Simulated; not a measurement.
# Na2WO4 (Fd-3m): H_O, q = +1

How does the lattice of Na2WO4 (Fd-3m) respond to H_O at charge +1, and which states lie at the filling edge? The model is a cell of 56 host atoms with 1 O taken out and 1 H put in.

Calculated with an electronic-structure code; plane-wave PAW DFT, PBEsol; relaxation and single points of a defect supercell at fixed charge in a uniform background.

## Step 1: Set-up

The cell holds 56 atoms: 16 Na, 8 W, 31 O and 1 H. Cell: a = 9.109 Å, b = 9.109 Å, c = 9.109 Å, α = 90.0°, β = 90.0°, γ = 90.0°. It derives from Na2WO4 (space group Fd-3m). Nearest the centre at fractional (0.387, 0.387, 0.387): H53 at 0.00 Å, W24 at 1.79 Å, Na9 at 2.39 Å, Na1 at 2.39 Å, Na5 at 2.39 Å, O42 at 2.92 Å, O47 at 2.92 Å, O52 at 2.92 Å. The cell carries charge +1.

Known beforehand: the electronic dielectric constant, 2.86, and the static one, 6.10, from a response run on this crystal (DFPT, PBEsol) at that run's own cell.

The cell's shortest repeat is 9.1 Å.

## Step 2: Geometry, PBEsol

Random displacements of about 0.05 Å break the site symmetry at the start, so that the relaxation can reach a distorted minimum if there is one. Forces are taken at the zone centre alone. The cell holds 1 electron fewer than the neutral one, with a uniform background that keeps it neutral on the whole.

qp1.relax_smeared/input.yaml

```yaml
crystal:
  lattice:
    - [9.10882359, 0.0, 0.0]
    - [0.0, 9.10882359, 0.0]
    - [0.0, 0.0, 9.10882359]
  atoms:
    - { symbol: Na, position: [0.125, 0.375, 0.375] }
    - { symbol: Na, position: [0.125, 0.875, 0.875] }
    - { symbol: Na, position: [0.625, 0.375, 0.875] }
    - { symbol: Na, position: [0.625, 0.875, 0.375] }
    - { symbol: Na, position: [0.375, 0.125, 0.375] }
    - { symbol: Na, position: [0.375, 0.625, 0.875] }
    - { symbol: Na, position: [0.875, 0.125, 0.875] }
    - { symbol: Na, position: [0.875, 0.625, 0.375] }
    - { symbol: Na, position: [0.375, 0.375, 0.125] }
    - { symbol: Na, position: [0.375, 0.875, 0.625] }
    - { symbol: Na, position: [0.875, 0.375, 0.625] }
    - { symbol: Na, position: [0.875, 0.875, 0.125] }
    - { symbol: Na, position: [0.125, 0.125, 0.125] }
    - { symbol: Na, position: [0.125, 0.625, 0.625] }
    - { symbol: Na, position: [0.625, 0.125, 0.625] }
    - { symbol: Na, position: [0.625, 0.625, 0.125] }
    - { symbol: W, position: [0.25, 0.25, 0.75] }
    - { symbol: W, position: [0.25, 0.75, 0.25] }
    - { symbol: W, position: [0.75, 0.25, 0.25] }
    - { symbol: W, position: [0.75, 0.75, 0.75] }
    - { symbol: W, position: [0.0, 0.0, 0.5] }
    - { symbol: W, position: [0.0, 0.5, 0.0] }
    - { symbol: W, position: [0.5, 0.0, 0.0] }
    - { symbol: W, position: [0.5, 0.5, 0.5] }
    - { symbol: O, position: [0.36327612, 0.13672388, 0.63672388] }
    - { symbol: O, position: [0.36327612, 0.63672388, 0.13672388] }
    - { symbol: O, position: [0.86327612, 0.13672388, 0.13672388] }
    - { symbol: O, position: [0.86327612, 0.63672388, 0.63672388] }
    - { symbol: O, position: [0.13672388, 0.36327612, 0.63672388] }
    - { symbol: O, position: [0.13672388, 0.86327612, 0.13672388] }
    - { symbol: O, position: [0.63672388, 0.36327612, 0.13672388] }
    - { symbol: O, position: [0.63672388, 0.86327612, 0.63672388] }
    - { symbol: O, position: [0.13672388, 0.13672388, 0.86327612] }
    - { symbol: O, position: [0.13672388, 0.63672388, 0.36327612] }
    - { symbol: O, position: [0.63672388, 0.13672388, 0.36327612] }
    - { symbol: O, position: [0.63672388, 0.63672388, 0.86327612] }
    - { symbol: O, position: [0.36327612, 0.36327612, 0.86327612] }
    - { symbol: O, position: [0.36327612, 0.86327612, 0.36327612] }
    - { symbol: O, position: [0.86327612, 0.36327612, 0.36327612] }
    - { symbol: O, position: [0.86327612, 0.86327612, 0.86327612] }
    - { symbol: O, position: [0.38672388, 0.11327612, 0.11327612] }
    - { symbol: O, position: [0.38672388, 0.61327612, 0.61327612] }
    - { symbol: O, position: [0.88672388, 0.11327612, 0.61327612] }
    - { symbol: O, position: [0.88672388, 0.61327612, 0.11327612] }
    - { symbol: O, position: [0.11327612, 0.38672388, 0.11327612] }
    - { symbol: O, position: [0.11327612, 0.88672388, 0.61327612] }
    - { symbol: O, position: [0.61327612, 0.38672388, 0.61327612] }
    - { symbol: O, position: [0.61327612, 0.88672388, 0.11327612] }
    - { symbol: O, position: [0.11327612, 0.11327612, 0.38672388] }
    - { symbol: O, position: [0.11327612, 0.61327612, 0.88672388] }
    - { symbol: O, position: [0.61327612, 0.11327612, 0.88672388] }
    - { symbol: O, position: [0.61327612, 0.61327612, 0.38672388] }
    - { symbol: H, position: [0.38672388, 0.38672388, 0.38672388] }
    - { symbol: O, position: [0.38672388, 0.88672388, 0.88672388] }
    - { symbol: O, position: [0.88672388, 0.38672388, 0.88672388] }
    - { symbol: O, position: [0.88672388, 0.88672388, 0.38672388] }
  host:
    repeats: [1, 1, 1]
    atoms:
      - { symbol: Na, position: [0.125, 0.375, 0.375] }
      - { symbol: Na, position: [0.125, 0.875, 0.875] }
      # ... 54 more atoms of the perfect host
total_charge: 1
basis:
  ecutwfc: 420
  xc_grid: 2
hamiltonian:
  xc: pbesol
  pseudopotentials: { kind: paw, paw: { folder: soft_1 }, xc_functional: pbe }
kpoints:
  mp_grid: { grid: [1, 1, 1] }
scf:
  occupations: { method: fermi_dirac, width: 0.01 }
  max_iter: 60
output:
  forces: true
  charged_corrections:
    epsilon: 2.86
    static_epsilon: 6.1
    defect_position: [0.386724, 0.386724, 0.386724]
relax:
  f_tol: 0.01
  max_steps: 80
  random_displacement: { amplitude: 0.05, seed: 7065 }
checkpoint:
  write: "../qp1.relax_smeared.run"
  compress: false
  write_wavefunctions: true
  write_every: 100000
```

On the command line:

```sh
> dft run input.yaml --threads 4 --pin off --max-ram 7536MiB --backend cpu --events-out ev --progress --plain --runs-dir out
```

Numbers of over 12 decimals in the logs are rounded to 6 here.

Log:

```text
[... repeated set-up lines and file paths are left out, and long positions are rounded to six places ...]
Engine: dft, aarch64-unknown-linux-gnu
Pseudopotentials: kind: paw
Pseudopotential: Na, paw, valence charge 9, recommended cutoff 420 eV (normal), soft_1/Na.paw
Pseudopotential: W, paw, valence charge 14, recommended cutoff 420 eV (normal), soft_1/W.paw
Pseudopotential: O, paw, valence charge 6, recommended cutoff 420 eV (normal), soft_1/O.paw
Pseudopotential: H, paw, valence charge 1, recommended cutoff 420 eV (normal), soft_1/H.paw
Functional definition: PBEsol
  exchange = pbesol_x
  correlation = pbesol_c
Crystal: 56 atoms, lattice volume = 755.765 Å³
Basis set: ecut = 420 eV, 14771 PW (Γ), exchange–correlation on 128×128×128 points (8 copies of the dense FFT grid, shifted against one another)
Bands: 277, of which v1, the nominal top of the filled ones, is band 221 counted from 1 (220 counted from 0)
Symmetry: 1 space group operations
k-points: 1
Non-local potential: Na, projectors of the file, l = 0: 3, l = 1: 2, l = 2: 1
Non-local potential: W, projectors of the file, l = 0: 3, l = 1: 2, l = 2: 2, l = 3: 1
Non-local potential: O, projectors of the file, l = 0: 2, l = 1: 2, l = 2: 1
Non-local potential: H, projectors of the file, l = 0: 2, l = 1: 1
PAW form: soft (Blöchl's): semilocal exchange-correlation on the pseudo side does not see the compensation charge
PAW frozen core: Na, regenerated for the run's functional, and the local potential with it (the file was generated under x = pbe(κ = 0.804, μ = 0.219515), c = pbe(β = 0.066725))
PAW frozen core: W, regenerated for the run's functional, and the local potential with it (the file was generated under x = pbe(κ = 0.804, μ = 0.219515), c = pbe(β = 0.066725))
PAW frozen core: O, regenerated for the run's functional, and the local potential with it (the file was generated under x = pbe(κ = 0.804, μ = 0.219515), c = pbe(β = 0.066725))
PAW one-centre angular grid: Na, 110 points (default); XC on 64 Gauss nodes
PAW one-centre angular grid: W, 590 points (default); XC on 64 Gauss nodes
PAW one-centre angular grid: O, 110 points (default); XC on 64 Gauss nodes
PAW one-centre angular grid: H, 110 points (default); XC on 64 Gauss nodes
Initial density: superposition of atomic densities (chi_scale 0.1, normalization cell, long waves kept (reshape's long-wave potential 0.30 eV rms))
Initial wavefunctions: pseudopotential atomic-orbital guess
Functional: x = pbesol(κ = 0.804, μ = 0.123457), c = pbesol(β = 0.046)
SCF iter   1: F=—  HF=-123161.450119 eV  |F-HF|=—  |Δ(HF+E_count)|=         —  Δρ=1.08e-1  dr2=1.38e2  ethr=3.10e-3  ⟨swp⟩=6.0  Hψ=892  notcnv=0  defer=24
preconditioner: auto → Resta (q_TF=auto, 2.495 Å⁻¹)  ε∞=3.8  [insulator: Δε(μ)=4.062 eV  Ē_g=12.777 eV  σ=0.010 eV  W_gap=1.00  n_scr=202 (ndim 8)  ℏωp=21.4 eV  f_vac=0.000  D(μ)=0.00/eV (n_scr^D=0)  ε∞_Penn≈3.8]
SCF iter   2: F=—  HF=-123129.458701 eV  |F-HF|=—  |Δ(HF+E_count)|=    3.20e1  Δρ=4.70e-2  dr2=3.45e1  ethr=3.10e-3  ⟨swp⟩=3.0  Hψ=540  notcnv=0  defer=52
SCF iter   3: F=—  HF=-123119.941518 eV  |F-HF|=—  |Δ(HF+E_count)|=    9.52e0  Δρ=9.57e-3  dr2=1.04e0  ethr=3.10e-3  ⟨swp⟩=4.0  Hψ=407  notcnv=0  defer=52
SCF iter   4: F=—  HF=-123119.672385 eV  |F-HF|=—  |Δ(HF+E_count)|=   2.69e-1  Δρ=3.72e-3  dr2=1.26e-1  ethr=2.36e-4  ⟨swp⟩=4.0  Hψ=497  notcnv=0  defer=52
SCF iter   5: F=—  HF=-123119.667839 eV  |F-HF|=—  |Δ(HF+E_count)|=   4.55e-3  Δρ=7.46e-4  dr2=5.68e-3  ethr=2.85e-5  ⟨swp⟩=4.0  Hψ=326  notcnv=0  defer=52
SCF iter   6: F=—  HF=-123119.668305 eV  |F-HF|=—  |Δ(HF+E_count)|=   4.66e-4  Δρ=2.56e-4  dr2=5.62e-4  ethr=1.28e-6  ⟨swp⟩=4.0  Hψ=353  notcnv=0  defer=52
SCF iter   7: F=—  HF=-123119.676038 eV  |F-HF|=—  |Δ(HF+E_count)|=   7.73e-3  Δρ=6.77e-5  dr2=5.44e-5  ethr=1.27e-7  ⟨swp⟩=2.0  Hψ=454  notcnv=0  defer=52
SCF iter   8: F=—  HF=-123119.676034 eV  |F-HF|=—  |Δ(HF+E_count)|=   4.36e-6  Δρ=2.41e-5  dr2=4.00e-6  ethr=1.23e-8  ⟨swp⟩=2.0  Hψ=430  notcnv=0  defer=52
SCF iter   9: F=-123119.676033 eV  HF=-123119.676034 eV  |F-HF|=2.18e-7  |Δ(HF+E_count)|=   4.69e-7  Δρ=5.97e-6  dr2=4.50e-7  ethr=5.66e-10  ⟨swp⟩=4.0  Hψ=726  notcnv=0
SCF 1 converged in 9 iterations: F = -123119.676033 eV  dr2 = 4.50e-7
  greatest PAW one-centre occupation: 1.000 electrons in one spin orbital (limit 2), on the W atom at site 18 (counted from 0), in its partial waves of l = 0
relax step   1: F+E_penalty+E_count = -123119.67603343 eV  Δ(F+E_penalty+E_count) = +0.000e0 eV  max|allowed force component| = 5.821e0 eV/Å  Δτ_max = 0.0000 Å  (9 SCF iters, dr2 threshold 2.50e-6 eV, accepted)
[... the SCF cycles and remarks between the steps are left out from here to the last step ...]
relax step   2: F+E_penalty+E_count = -123121.22024308 eV  Δ(F+E_penalty+E_count) = -1.544e0 eV  max|allowed force component| = 8.320e-1 eV/Å  Δτ_max = 0.1948 Å  (7 SCF iters, dr2 threshold 1.00e-4 eV, accepted)
relax step   3: F+E_penalty+E_count = -123121.41315785 eV  Δ(F+E_penalty+E_count) = -1.929e-1 eV  max|allowed force component| = 1.481e-1 eV/Å  Δτ_max = 0.0808 Å  (7 SCF iters, dr2 threshold 4.33e-5 eV, accepted)
relax step   4: F+E_penalty+E_count = -123121.45108162 eV  Δ(F+E_penalty+E_count) = -3.792e-2 eV  max|allowed force component| = 1.060e-1 eV/Å  Δτ_max = 0.0687 Å  (9 SCF iters, dr2 threshold 1.37e-6 eV, accepted)
relax step   5: F+E_penalty+E_count = -123121.44811413 eV  Δ(F+E_penalty+E_count) = +2.967e-3 eV  max|allowed force component| = 1.026e-1 eV/Å  Δτ_max = 0.0798 Å  (8 SCF iters, dr2 threshold 7.03e-7 eV, rejected (line search))
relax step   6: F+E_penalty+E_count = -123121.45671431 eV  Δ(F+E_penalty+E_count) = -5.633e-3 eV  max|allowed force component| = 3.574e-2 eV/Å  Δτ_max = 0.0388 Å  (9 SCF iters, accepted)
relax step   7: F+E_penalty+E_count = -123121.45693448 eV  Δ(F+E_penalty+E_count) = -2.202e-4 eV  max|allowed force component| = 7.654e-3 eV/Å  Δτ_max = 0.0052 Å  (7 SCF iters, dr2 threshold 1.45e-7 eV, accepted)
iter 1 solved again at ethr=2.37e-10 eV; its pass at ethr=3.10e-3 eV (dr2=1.05e-6 eV) is discarded
SCF iter   1: F=—  HF=-123121.451558 eV  |F-HF|=—  |Δ(HF+E_count)|=         —  Δρ=1.64e-5  dr2=1.05e-6  ethr=2.37e-10  ⟨swp⟩=2.0  Hψ=951  notcnv=0  defer=52
SCF iter   2: F=—  HF=-123121.456934 eV  |F-HF|=—  |Δ(HF+E_count)|=   5.38e-3  Δρ=1.03e-5  dr2=4.84e-7  ethr=2.37e-10  ⟨swp⟩=3.0  Hψ=638  notcnv=0  defer=52
SCF iter   3: F=—  HF=-123121.456934 eV  |F-HF|=—  |Δ(HF+E_count)|=   6.89e-8  Δρ=5.52e-6  dr2=1.33e-7  ethr=1.09e-10  ⟨swp⟩=2.0  Hψ=306  notcnv=0  defer=52
SCF iter   4: F=-123121.456934 eV  HF=-123121.456934 eV  |F-HF|=5.08e-8  |Δ(HF+E_count)|=   5.75e-8  Δρ=3.94e-6  dr2=6.71e-8  ethr=2.26e-11  ⟨swp⟩=3.0  Hψ=665  notcnv=0
SCF 8 converged in 4 iterations: F = -123121.456934 eV  dr2 = 6.71e-8
relax step   8: F+E_penalty+E_count = -123121.45693449 eV  Δ(F+E_penalty+E_count) = -1.329e-8 eV  max|allowed force component| = 7.653e-3 eV/Å  Δτ_max = 0.0000 Å  (4 SCF iters, accepted)
NSCF: frozen V_eff on 1 k-points
the band table was solved once a step of the walk had ended and its energy, with any forces and stress, was formed, with the checks that follow a solve (1054 applications of the Hamiltonian). They found nothing against the state; [...]
SCF converged after 4 iterations
Free energy (F): -123121.456934 eV
Harris-Foulkes:  -123121.456934 eV  (|F-HF|=5.08e-8)
Internal energy: -123121.456934 eV  (E = F + TS)
E sigma→0 (E₀):  -123121.456934 eV
Fermi energy:    6.123725 eV
--- Per-component energies (eV) ---
  E_band       = -5869.451499
  E_kinetic    = 10357.556915
  E_local      = -42229.948790  (includes V_loc(G=0)·N_el)
  E_nonlocal   = 5919.147365
  E_hartree    = 14840.798485
  E_xc         = -4883.788997
  E_vxc        = -5388.161719  (∫ρ·V_xc dr)
  E_paw        = -77004.231595  (= ΣΔE_a)
  E_vpaw       = -4209.655679  (= ΣTr[D̂ρ^β])
  E_aug_tail   = 0.025381  (compensation charges beyond the density's cutoff)
  E_ewald      = -30124.759586
  E_core_change = 3.743888  (= ΣΔE_core)
  E_smearing   = -0.000000  (= −TS)
  E_closure    = 0.000000  (closes the sum)
  E_deformation_potential = 14.044685  (in the stress; not in F)
  Σ components = -123121.456934   (vs F -123121.456934, Δ=0.00e0)
--- Forces (eV/Å), atoms counted from 1 ---
  atom   1  Na     0.00013606     0.00012613    -0.00115988
  atom   2  Na     0.00067963     0.00012312    -0.00071931
  [... 2 atoms left out ...]
  atom   5  Na    -0.00014118     0.00057415     0.00064480
  [... 3 atoms left out ...]
  atom   9  Na     0.00031907    -0.00074024     0.00049758
  [... 14 atoms left out ...]
  atom  24  W      0.00114410    -0.00174460     0.00263991
  atom  25  O      0.00006687    -0.00303194    -0.00127180
  atom  26  O      0.00094639    -0.00225010    -0.00326061
  [... 15 atoms left out ...]
  atom  42  O     -0.00195172    -0.00009248    -0.00047357
  [... 4 atoms left out ...]
  atom  47  O      0.00089782     0.00224925     0.00033286
  [... 4 atoms left out ...]
  atom  52  O      0.00198284     0.00083158    -0.00099789
  atom  53  H      0.00109063     0.00333043     0.00253047
  [... 3 atoms left out ...]
  max |Σ_I F_I| component: 7.18e-5 eV/Å
--- Charged-cell corrections in eV (Makov–Payne, q = +1.000 e, ε = 6.100) ---
  F (periodic)     = -123121.456934  (uncorrected; the corrections below are reported, never added to it)
  E_corr1          = +0.367650  (monopole, q²α_M/2εL)
  F Makov-Payne    = -123121.089285  (F + E_corr1; no measured alignment; for a localised charge, not one spread in a band: unchecked)
  no potential alignment in this run, which stands beside a crystal: run the host's input off dft write-host-input, and read the two finished runs by dft place-levels (neither reads a slab, a wire or a sheet, whose cell leaves a vacuum)
--- Band table (eV) ---
  k-point 0: bands = ["-69.3062", "-68.6060", "-68.6060", "-68.6060", [... 269 left out ...] "14.2086", "14.2756", "14.2757", "14.3043"]
--- Relaxed structure (8 steps of the walk, 7 accepted, 0 SCFs on fresh bases) ---
  F+E_penalty+E_count = -123121.45693449 eV   max|allowed force component| = 7.653e-3 eV/Å
  atoms:
    - { symbol: Na, position: [0.105348, 0.370003, 0.370687] }
    - { symbol: Na, position: [0.125207, 0.874845, 0.875489] }
    [... 2 atoms left out ...]
    - { symbol: Na, position: [0.370636, 0.104734, 0.370535] }
    [... 3 atoms left out ...]
    - { symbol: Na, position: [0.370604, 0.370056, 0.105348] }
    [... 14 atoms left out ...]
    - { symbol: W, position: [0.509454, 0.508808, 0.509370] }
    - { symbol: O, position: [0.366940, 0.141213, 0.627655] }
    - { symbol: O, position: [0.366965, 0.627125, 0.141751] }
    [... 15 atoms left out ...]
    - { symbol: O, position: [0.392035, 0.616382, 0.616961] }
    [... 4 atoms left out ...]
    - { symbol: O, position: [0.616982, 0.391305, 0.616921] }
    [... 4 atoms left out ...]
    - { symbol: O, position: [0.617018, 0.616382, 0.391932] }
    - { symbol: H, position: [0.399248, 0.398526, 0.399102] }
    [... 3 atoms left out ...]
```

Run time: 36 s. Hardware: 4 threads of Arm Neoverse V1, shared host; peak memory 0.98 GiB.

The steps of the relaxation:

```
step  energy less that of the first step (eV)  largest force component (eV/Å)
   1                                   0.0000                          5.8210
   2                                  -1.5442                          0.8320
   3                                  -1.7371                          0.1481
   4                                  -1.7750                          0.1060
   5                                  -1.7721                          0.1026
   6                                  -1.7807                          0.0357
   7                                  -1.7809                          0.0077
   8                                  -1.7809                          0.0077
```

Relaxation step 5 was tried and not accepted.

The atoms that moved most (Å, from the sites as typed, ahead of the random displacement, the mean shift of all atoms taken out):

```
atom      dx      dy      dz  length
 Na5  -0.046  -0.185  -0.046   0.196
 Na1  -0.185  -0.046  -0.045   0.196
 Na9  -0.046  -0.045  -0.185   0.196
 H53   0.108   0.107   0.107   0.186
 W24   0.080   0.080   0.080   0.138
 O39  -0.096   0.029   0.030   0.105
 O38   0.029  -0.095   0.029   0.104
 O37   0.029   0.029  -0.095   0.104
```

The largest force component ends at 0.0077 eV/Å, within the tolerance of 0.01 eV/Å. The energy fell by 1.78 eV, counted from the randomly displaced start.

Neighbours of H53 at the end:

```
atom  distance (Å)
 W24         1.739
 Na9         2.701
 Na5         2.701
 Na1         2.702
 O47         2.806
 O52         2.807
 O42         2.807
 O31         3.148
 O25         3.149
 O35         3.149
 O26         3.149
 O34         3.150
 O29         3.150
```

(Continued in part 2 of 2.)

[Logs are printed without paths, hosts, clocks, repeated set-up lines and the standing remarks that a program may print on its own settings, such as how far it seeks lower states.]

[Hosts, paths, dates, database ids (printed as entryN), source tags and the programs' standing remarks are cut or masked in the printed files.]

[A defect's name tells the site on which it was built; relaxed atoms can leave that site.]

[For some hosts the program warned that the k-mesh of the response run may be too coarse for force constants and the static dielectric constant; such warnings are not shown here.]
